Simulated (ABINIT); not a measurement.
# CdS (Hawleyite): making up for missing bands

Aim: few bands, with and without a completion of the sum over empty states, for CdS (Hawleyite).

Program: ABINIT 10.8.3. Level of theory: PBE and many-body steps on it, plane waves. Results are calculated unless marked as measured.

### Step 1. The starting structure

The structure is cubic, space group F-43m (No. 216). The conventional cell has a = 5.833 Å, b = 5.833 Å, c = 5.833 Å, α = 90.00°, β = 90.00°, γ = 90.00°. Nearest to Cd lie 4 S at 2.53 Å. S has 4 Cd at 2.53 Å nearest. Farther neighbours and most contacts between anions are not listed.

Structure file:

```cif
data_structure
_symmetry_space_group_name_H-M 'F-43m'
_symmetry_Int_Tables_number 216
_cell_length_a 5.8330
_cell_length_b 5.8330
_cell_length_c 5.8330
_cell_angle_alpha 90.000
_cell_angle_beta 90.000
_cell_angle_gamma 90.000
_cell_volume 198.46
loop_
_atom_site_label
_atom_site_type_symbol
_atom_site_symmetry_multiplicity
_atom_site_Wyckoff_symbol
_atom_site_fract_x
_atom_site_fract_y
_atom_site_fract_z
_atom_site_occupancy
Cd1 Cd 4 a 0.00000 0.00000 0.00000 1
S1 S 4 d 0.25000 0.25000 0.75000 1
```

The cell and positions come from the Crystallography Open Database and are kept as given unless a step says otherwise.

### Step 2. Empty states on the mesh, 4×4×4 mesh, 169 bands

This step: ABINIT 10.8.3; DFT, PBE, plane waves, norm-conserving pseudopotentials.

The sums over transitions need many empty states on a uniform mesh; this step solves for them.

The input, run.abi:

```
acell 3*1.0 Angstrom
rprim 
  -0.000000000000 2.916500000000 2.916500000000
  2.916500000000 -0.000000000000 2.916500000000
  2.916500000000 2.916500000000 -0.000000000000
ntypat 2
znucl 48 16
natom 2
typat 1 2
xred 
  0.000000000000 0.000000000000 0.000000000000
  0.250000000000 0.250000000000 0.250000000000
pp_dirpath "pseudos"
pseudos "Cd.upf, S.upf"
ecut 47
ngkpt 4 4 4
nshiftk 1
shiftk 0 0 0
kptopt 1
chksymbreak 0
irdden 1
istwfk *1
nband 169
prtvol 0
optdriver 6
gwr_task "HDIAGO"
paral_kgb 0
occopt 1
indata_prefix "in"
outdata_prefix "out"
tmpdata_prefix "tmp"
```

Launch:

```sh
$ OMP_NUM_THREADS=1 mpirun -n 8 abinit run.abi > log
```

The log of the run:

```text
.Version 10.8.3 of ABINIT. v10.8.2 released Aug 2026.

 Symmetries : space group F-4 3 m (#216); Bravais cF (face-center cubic)
[... echo of the input left out ...]
== DATASET  1 ==================================================================
-   mpi_nproc: 8, omp_nthreads: 1 (-1 if OMP is not activated)

--- !DatasetInfo
iteration_state: {dtset: 1, }
dimensions: {natom: 2, nkpt: 8, mband: 169, nsppol: 1, nspinor: 1, nspden: 1, mpw: 5180, }
cutoff_energies: {ecut:  47.0, pawecutdg:  -1.0, }
[...]
Direct band gap semiconductor
 Fundamental gap:     1.145 (eV)
   VBM:     4.366 (eV) at k: [ 0.0000E+00,  0.0000E+00,  0.0000E+00]
   CBM:     5.511 (eV) at k: [ 0.0000E+00,  0.0000E+00,  0.0000E+00]
 Direct gap:         1.145 (eV) at k: [ 0.0000E+00,  0.0000E+00,  0.0000E+00]

== END DATASET(S) ==============================================================
================================================================================

 -outvars: echo values of variables after computation  --------
           etotal      0.0000000000E+00
            nband         169
             nkpt           8
          spgroup         216
 [... the other variables as echoed above ...]

 Calculation completed.
```

Run time: 2.2 min. Hardware: 8 MPI ranks of AMD EPYC 7R43, shared host; peak memory 12 GiB; 16 min of CPU time.

Numbers from this step:

| Item | Value |
| --- | --- |
| gap | 1.145 eV |
| k of the valence top | 0, 0, 0 |
| k of the conduction bottom | 0, 0, 0 |
| least direct gap | 1.145 eV |
| k points computed | 8 |
| lowest point of the top converged band, above the valence top | 109.9333 eV |

On this mesh the gap is 1.145 eV.

The density comes from a self-consistent run that is not shown.

### Step 3. Screening, 4×4×4 mesh, 161 bands, screening to 190.5 eV

The RPA dielectric matrix is built and inverted for each q.

This step: RPA screening on PBE, plane waves, norm-conserving pseudopotentials.

run.abi, as its differences from that of step 2:

```diff
@@ -20,10 +20,11 @@
 chksymbreak 0
-irdden 1
 istwfk *1
-nband 169
-prtvol 0
-optdriver 6
-gwr_task "HDIAGO"
-paral_kgb 0
 occopt 1
+irdwfk 1
+optdriver 3
+nband 161
+ecuteps 7
+inclvkb 2
+awtr 1
+symchi 1
 indata_prefix "in"
```

The log of the run:

```text
.Version 10.8.3 of ABINIT. v10.8.2 released Aug 2026.

 Symmetries : space group F-4 3 m (#216); Bravais cF (face-center cubic)
[... echo of the input left out ...]
== DATASET  1 ==================================================================
-   mpi_nproc: 8, omp_nthreads: 1 (-1 if OMP is not activated)

--- !DatasetInfo
iteration_state: {dtset: 1, }
dimensions: {natom: 2, nkpt: 8, mband: 161, nsppol: 1, nspinor: 1, nspden: 1, mpw: 5180, }
cutoff_energies: {ecut:  47.0, pawecutdg:  -1.0, }
electrons: {nelect:   2.60000000E+01, charge:   0.00000000E+00, occopt:   1.00000000E+00, tsmear:   1.00000000E-02, }

 SCREENING: Calculation of the susceptibility and dielectric matrices

 Based on a program developped by R.W. Godby, V. Olevano, G. Onida, and L. Reining.
 Incorporated in ABINIT by V. Olevano, G.-M. Rignanese, and M. Torrent.
.Using double precision arithmetic ; gwpc =  8

[... cell and pseudopotentials left out ...]
--------------------------------------------------------------------------------

 ==== K-mesh for the wavefunctions ====
 Number of points in the irreducible wedge :     8
[... list of points left out ...]
 Together with 24 symmetry operations and time-reversal symmetry
 yields    64 points in the full Brillouin Zone.

 ==== Q-mesh for the screening function ====
 Number of points in the irreducible wedge :     8
[... list of points left out ...]
 Together with 24 symmetry operations and time-reversal symmetry
 yields    64 points in the full Brillouin Zone.

 setmesh: FFT mesh size selected  =    36x   36x   36
          total number of points  =        46656

 vcoul_init : cutoff-mode = AUXILIARY_FUNCTION
 q-points for optical limit:   1
     1)      0.000010    0.000020    0.000030

- screening: taking advantage of time-reversal symmetry
- Maximum band index for partially occupied states nbvw = 13
- Remaining bands to be divided among processors   nbcw = 148
- Number of bands treated by each node ~18

 Number of electrons calculated from density =   26.0000; Expected =   26.0000
 average of density, n =  0.077653
 r_s =    1.4541
 omega_plasma =   26.8804 [eV]

 calculating chi0 at frequencies [eV] :
  1    0.000000E+00    0.000000E+00
  2    0.000000E+00    2.688042E+01

--------------------------------------------------------------------------------
  q-point number  1        q = ( 0.000000, 0.000000, 0.000000) [r.l.u.]
--------------------------------------------------------------------------------
[... chi0 elements left out ...]
 For q-point:  0.000010 0.000020 0.000030
  dielectric constant =  11.0699
  dielectric constant without local fields =  11.7800

  Average fulfillment of the sum rule on Im[epsilon] for q-point    1 :     74.73  [%]
[... wings left out ...]
  q-point number  2        q = ( 0.250000, 0.000000, 0.000000) [r.l.u.]
--------------------------------------------------------------------------------
[... chi0 elements left out ...]
  Average fulfillment of the sum rule on Im[epsilon] for q-point    2 :     84.05  [%]

 [... 6 further q-points ...]
```

Run time: 80 s. Hardware: 8 MPI ranks; peak memory 2.5 GiB.

This step gave:

- ε∞ with local fields, on this mesh, along the program's q direction: 11.07
- the same without local fields: 11.78
- plasma frequency: 26.88 eV
- plane waves in the screening matrix: 307

Local fields lower ε∞ by 6 %. On a Γ-centred mesh this coarse the value itself is usually too large, while a short band sum pulls it down.

### Step 4. 161 bands

The self-energy is evaluated for the states that the input lists, and the levels follow from it, in one-shot runs by the linearised quasiparticle equation.

This step: G0W0 on PBE, plane waves, norm-conserving pseudopotentials.

run.abi, as its differences from that of step 3:

```diff
@@ -23,8 +23,15 @@
 irdwfk 1
-optdriver 3
+optdriver 4
 nband 161
+gwcalctyp 0
+ecutsigx 47
+symsigma 1
+nkptgw 1
+kptgw 
+  0.0000000000 0.0000000000 0.0000000000
+bdgw 
+  11 17
 ecuteps 7
-inclvkb 2
-awtr 1
-symchi 1
+irdscr 1
+ppmodel 1
 indata_prefix "in"
```

The log of the run:

```text
.Version 10.8.3 of ABINIT. v10.8.2 released Aug 2026.

 Symmetries : space group F-4 3 m (#216); Bravais cF (face-center cubic)
[... echo of the input left out ...]
== DATASET  1 ==================================================================
-   mpi_nproc: 8, omp_nthreads: 1 (-1 if OMP is not activated)

--- !DatasetInfo
iteration_state: {dtset: 1, }
dimensions: {natom: 2, nkpt: 8, mband: 161, nsppol: 1, nspinor: 1, nspden: 1, mpw: 5180, }
cutoff_energies: {ecut:  47.0, pawecutdg:  -1.0, }
electrons: {nelect:   2.60000000E+01, charge:   0.00000000E+00, occopt:   1.00000000E+00, tsmear:   1.00000000E-02, }

 SIGMA: Calculation of the GW corrections

 Based on a program developped by R.W. Godby, V. Olevano, G. Onida, and L. Reining.
 Incorporated in ABINIT by V. Olevano, G.-M. Rignanese, and M. Torrent.
.Using double precision arithmetic ; gwpc =  8

[... cell and pseudopotentials left out ...]
--------------------------------------------------------------------------------

 ==== K-mesh for the wavefunctions ====
 Number of points in the irreducible wedge :     8
[... list of points left out ...]
 Together with 24 symmetry operations and time-reversal symmetry
 yields    64 points in the full Brillouin Zone.

 ==== Q-mesh for screening function ====
 Number of points in the irreducible wedge :     8
[... list of points left out ...]
 Together with 24 symmetry operations and time-reversal symmetry
 yields    64 points in the full Brillouin Zone.

 vcoul_init : cutoff-mode = AUXILIARY_FUNCTION
 q-points for optical limit:   1
     1)      0.000010    0.000020    0.000030
 setmesh: FFT mesh size selected  =    50x   50x   50
          total number of points  =       125000

 Number of electrons calculated from density =   26.0000; Expected =   26.0000
 average of density, n =  0.077653
 r_s =    1.4541
 omega_plasma =   26.8804 [eV]

 === KS Band Gaps ===
  >>>> For spin  1
   Minimum direct gap =   1.1447 [eV], located at k-point      :   0.0000  0.0000  0.0000
   Fundamental gap    =   1.1447 [eV], Top of valence bands at :   0.0000  0.0000  0.0000
                                       Bottom of conduction at :   0.0000  0.0000  0.0000
 SIGMA fundamental parameters:
 PLASMON POLE MODEL  1
 number of plane-waves for SigmaX                 5065
 number of plane-waves for SigmaC and W            307
 number of plane-waves for wavefunctions          5065
 number of bands                                   161
 number of independent spin polarizations            1
 number of spinorial components                      1
 number of k-points in IBZ                           8
 number of q-points in IBZ                           8
 number of symmetry operations                      24
 number of k-points in BZ                           64
 number of q-points in BZ                           64
 number of frequencies for dSigma/dE                 9
 frequency step for dSigma/dE [eV]                0.25
 number of omega for Sigma on real axis              0
 max omega for Sigma on real axis  [eV]           0.00
 zcut for avoiding poles [eV]                     0.10

 EPSILON^-1 parameters (SCR file):
 dimension of the eps^-1 matrix on file            307
 dimension of the eps^-1 matrix used               307
 number of plane-waves for wavefunctions          5065
 number of bands                                   161
 number of q-points in IBZ                           8
 number of frequencies                               2
 number of real frequencies                          1
 number of imag frequencies                          1

 matrix elements of self-energy operator (all in [eV])

 Perturbative Calculation

--- !SelfEnergy_ee
iteration_state: {dtset: 1, }
kpoint     : [   0.000,    0.000,    0.000, ]
spin       : 1
KS_gap     :    1.145
QP_gap     :    2.109
Delta_QP_KS:    0.964
data: !SigmaeeData |
     Band     E0 <VxcDFT>   SigX SigC(E0)      Z dSigC/dE  Sig(E)    E-E0       E
       11   4.366 -15.389 -18.420   1.949   0.781  -0.281 -16.234  -0.844   3.522
       12   4.366 -15.389 -18.420   1.949   0.781  -0.281 -16.234  -0.844   3.522
       13   4.366 -15.389 -18.420   1.949   0.781  -0.281 -16.234  -0.844   3.522
       14   5.511 -10.636  -6.668  -3.820   0.812  -0.231 -10.516   0.120   5.631
       15  10.897 -10.642  -5.801  -4.386   0.810  -0.234 -10.273   0.369  11.266
       16  10.897 -10.642  -5.801  -4.386   0.810  -0.234 -10.273   0.369  11.266
       17  10.897 -10.642  -5.801  -4.386   0.810  -0.234 -10.273   0.369  11.266

== END DATASET(S) ==============================================================
================================================================================

 -outvars: echo values of variables after computation  --------
           etotal      0.0000000000E+00
            nband         161
             nkpt           8
          spgroup         216
 [... the other variables as echoed above ...]

 Calculation completed.
```

The job ended after 13 s (8 MPI ranks; peak memory 2.2 GiB; 1.7 min of CPU time).

This step gave:

```
G0W0 gap on the points computed              : 2.109 eV
starting gap on the mesh                     : 1.145 eV
k of the valence top                         : 0, 0, 0
k of the conduction bottom                   : 0, 0, 0
Z at the valence top                         : 0.781
Z at the conduction bottom                   : 0.812
least direct G0W0 gap on the computed points : 2.109 eV
```

The gap on the mesh goes from 1.14 eV to 2.11 eV, a correction of +0.96 eV.

### Step 5. Screening, 4×4×4 mesh, 26 bands, screening to 190.5 eV

This step: RPA screening on PBE, plane waves, norm-conserving pseudopotentials.

run.abi, as its differences from that of step 4:

```diff
@@ -23,15 +23,8 @@
 irdwfk 1
-optdriver 4
-nband 161
-gwcalctyp 0
-ecutsigx 47
-symsigma 1
-nkptgw 1
-kptgw 
-  0.0000000000 0.0000000000 0.0000000000
-bdgw 
-  11 17
+optdriver 3
+nband 26
 ecuteps 7
-irdscr 1
-ppmodel 1
+inclvkb 2
+awtr 1
+symchi 1
 indata_prefix "in"
```

The log of the run:

```text
.Version 10.8.3 of ABINIT. v10.8.2 released Aug 2026.

 Symmetries : space group F-4 3 m (#216); Bravais cF (face-center cubic)
[... echo of the input left out ...]
== DATASET  1 ==================================================================
-   mpi_nproc: 8, omp_nthreads: 1 (-1 if OMP is not activated)

--- !DatasetInfo
iteration_state: {dtset: 1, }
dimensions: {natom: 2, nkpt: 8, mband: 26, nsppol: 1, nspinor: 1, nspden: 1, mpw: 5180, }
cutoff_energies: {ecut:  47.0, pawecutdg:  -1.0, }
electrons: {nelect:   2.60000000E+01, charge:   0.00000000E+00, occopt:   1.00000000E+00, tsmear:   1.00000000E-02, }

 SCREENING: Calculation of the susceptibility and dielectric matrices

 Based on a program developped by R.W. Godby, V. Olevano, G. Onida, and L. Reining.
 Incorporated in ABINIT by V. Olevano, G.-M. Rignanese, and M. Torrent.
.Using double precision arithmetic ; gwpc =  8

[... cell and pseudopotentials left out ...]
--------------------------------------------------------------------------------

 ==== K-mesh for the wavefunctions ====
 Number of points in the irreducible wedge :     8
[... list of points left out ...]
 Together with 24 symmetry operations and time-reversal symmetry
 yields    64 points in the full Brillouin Zone.

 ==== Q-mesh for the screening function ====
 Number of points in the irreducible wedge :     8
[... list of points left out ...]
 Together with 24 symmetry operations and time-reversal symmetry
 yields    64 points in the full Brillouin Zone.

 setmesh: FFT mesh size selected  =    36x   36x   36
          total number of points  =        46656

 vcoul_init : cutoff-mode = AUXILIARY_FUNCTION
 q-points for optical limit:   1
     1)      0.000010    0.000020    0.000030

- screening: taking advantage of time-reversal symmetry
- Maximum band index for partially occupied states nbvw = 13
- Remaining bands to be divided among processors   nbcw = 13
- Number of bands treated by each node ~1

 Number of electrons calculated from density =   26.0000; Expected =   26.0000
 average of density, n =  0.077653
 r_s =    1.4541
 omega_plasma =   26.8804 [eV]

 calculating chi0 at frequencies [eV] :
  1    0.000000E+00    0.000000E+00
  2    0.000000E+00    2.688042E+01

--------------------------------------------------------------------------------
  q-point number  1        q = ( 0.000000, 0.000000, 0.000000) [r.l.u.]
--------------------------------------------------------------------------------
[... chi0 elements left out ...]
 For q-point:  0.000010 0.000020 0.000030
  dielectric constant =  10.8756
  dielectric constant without local fields =  11.6237

  Average fulfillment of the sum rule on Im[epsilon] for q-point    1 :     15.85  [%]
[... wings left out ...]
  q-point number  2        q = ( 0.250000, 0.000000, 0.000000) [r.l.u.]
--------------------------------------------------------------------------------
[... chi0 elements left out ...]
  Average fulfillment of the sum rule on Im[epsilon] for q-point    2 :     31.35  [%]

 [... 6 further q-points ...]
```

Elapsed: 9.9 s, on 8 MPI ranks; peak memory 1.6 GiB; 77 s of CPU time.

Numbers from this step:

```yaml
eps_infinity_with_local_fields_on_this_mesh_along_the_program_s_q_direction: 10.88
the_same_without_local_fields: 11.62
plasma_frequency: 26.88 eV
plane_waves_in_the_screening_matrix: 307
```

(Continued in part 2 of 2.)

[Paths, hosts, dates, memory and timing lines, banners, echoed tables and standing remarks are left out of the program output.]

[Logs are printed without paths, hosts, clocks, repeated set-up lines and the standing remarks that a program may print on its own settings, such as how far it seeks lower states.]

[Runs of the session that timed out or met a known fault of the program may be left out.]

[Hosts, paths, dates, database ids (printed as entryN), source tags and the programs' standing remarks are cut or masked in the printed files.]

[G0W0 gaps are taken among the corrected bands and points alone; a level outside them can change the order at an edge.]

[Where the unnamed code stands beside ABINIT at settings called matched, ABINIT's density can come from a denser mesh and the files from another edition; pairs whose starting gaps differed by over 0.03 eV were left out, so agreement reads better than it is.]
